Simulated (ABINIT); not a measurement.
An input for ABINIT 10.8.3 (PbBrCl (P4/nmm)):

```
acell 3*1.0 Angstrom
rprim 
  4.703055000000 0.000000000000 0.000000000000
  0.000000000000 4.703055000000 0.000000000000
  0.000000000000 0.000000000000 7.902407000000
ntypat 3
znucl 82 35 17
natom 6
typat 1 1 2 2 3 3
xred 
  0.500000000000 0.000000000000 0.766938000000
  0.000000000000 0.500000000000 0.233062000000
  0.000000000000 0.500000000000 0.635174000000
  0.500000000000 0.000000000000 0.364826000000
  0.000000000000 0.000000000000 0.000000000000
  0.500000000000 0.500000000000 0.000000000000
pp_dirpath "pseudos"
pseudos "Pb.upf, Br.upf, Cl.upf"
ecut 34
iscf -2
irdden 1
kptopt 0
nkpt 75
kpt 
  0.00000000 0.00000000 0.00000000
  0.00000000 0.06250000 0.00000000
  0.00000000 0.12500000 0.00000000
  0.00000000 0.18750000 0.00000000
  0.00000000 0.25000000 0.00000000
  0.00000000 0.31250000 0.00000000
  0.00000000 0.37500000 0.00000000
  0.00000000 0.43750000 0.00000000
  0.00000000 0.50000000 0.00000000
  0.06250000 0.50000000 0.00000000
  0.12500000 0.50000000 0.00000000
  0.18750000 0.50000000 0.00000000
  0.25000000 0.50000000 0.00000000
  0.31250000 0.50000000 0.00000000
  0.37500000 0.50000000 0.00000000
  0.43750000 0.50000000 0.00000000
  0.50000000 0.50000000 0.00000000
  0.43750000 0.43750000 0.00000000
  0.37500000 0.37500000 0.00000000
  0.31250000 0.31250000 0.00000000
  0.25000000 0.25000000 0.00000000
  0.18750000 0.18750000 0.00000000
  0.12500000 0.12500000 0.00000000
  0.06250000 0.06250000 0.00000000
  0.00000000 0.00000000 0.00000000
  0.00000000 0.00000000 0.06250000
  0.00000000 0.00000000 0.12500000
  0.00000000 0.00000000 0.18750000
  0.00000000 0.00000000 0.25000000
  0.00000000 0.00000000 0.31250000
  0.00000000 0.00000000 0.37500000
  0.00000000 0.00000000 0.43750000
  0.00000000 0.00000000 0.50000000
  0.00000000 0.06250000 0.50000000
  0.00000000 0.12500000 0.50000000
  0.00000000 0.18750000 0.50000000
  0.00000000 0.25000000 0.50000000
  0.00000000 0.31250000 0.50000000
  0.00000000 0.37500000 0.50000000
  0.00000000 0.43750000 0.50000000
  0.00000000 0.50000000 0.50000000
  0.06250000 0.50000000 0.50000000
  0.12500000 0.50000000 0.50000000
  0.18750000 0.50000000 0.50000000
  0.25000000 0.50000000 0.50000000
  0.31250000 0.50000000 0.50000000
  0.37500000 0.50000000 0.50000000
  0.43750000 0.50000000 0.50000000
  0.50000000 0.50000000 0.50000000
  0.43750000 0.43750000 0.50000000
  0.37500000 0.37500000 0.50000000
  0.31250000 0.31250000 0.50000000
  0.25000000 0.25000000 0.50000000
  0.18750000 0.18750000 0.50000000
  0.12500000 0.12500000 0.50000000
  0.06250000 0.06250000 0.50000000
  0.00000000 0.00000000 0.50000000
  0.00000000 0.50000000 0.00000000
  0.00000000 0.50000000 0.06250000
  0.00000000 0.50000000 0.12500000
  0.00000000 0.50000000 0.18750000
  0.00000000 0.50000000 0.25000000
  0.00000000 0.50000000 0.31250000
  0.00000000 0.50000000 0.37500000
  0.00000000 0.50000000 0.43750000
  0.00000000 0.50000000 0.50000000
  0.50000000 0.50000000 0.00000000
  0.50000000 0.50000000 0.06250000
  0.50000000 0.50000000 0.12500000
  0.50000000 0.50000000 0.18750000
  0.50000000 0.50000000 0.25000000
  0.50000000 0.50000000 0.31250000
  0.50000000 0.50000000 0.37500000
  0.50000000 0.50000000 0.43750000
  0.50000000 0.50000000 0.50000000
istwfk *1
nband 53
nbdbuf 2
tolwfr 1e-08
nstep 40
prtwf 0
prtvol 0
indata_prefix "in"
outdata_prefix "out"
tmpdata_prefix "tmp"
```

```sh
OMP_NUM_THREADS=1 mpirun -n 4 abinit run.abi > log
```

How long will it take on 4 MPI ranks of Arm Neoverse V1, shared host, and how much memory?

It took 3.9 min; on shared hardware allow 1.9 min to 7.8 min. Peak host memory was 1.0 GiB.

[Paths, hosts, dates, memory and timing lines, banners, echoed tables and standing remarks are left out of the program output.]

[Logs are printed without paths, hosts, clocks, repeated set-up lines and the standing remarks that a program may print on its own settings, such as how far it seeks lower states.]

[Runs of the session that timed out or met a known fault of the program may be left out.]

[Hosts, paths, dates, database ids (printed as entryN), source tags and the programs' standing remarks are cut or masked in the printed files.]

[G0W0 gaps are taken among the corrected bands and points alone; a level outside them can change the order at an edge.]

[Where the unnamed code stands beside ABINIT at settings called matched, ABINIT's density can come from a denser mesh and the files from another edition; pairs whose starting gaps differed by over 0.03 eV were left out, so agreement reads better than it is.]
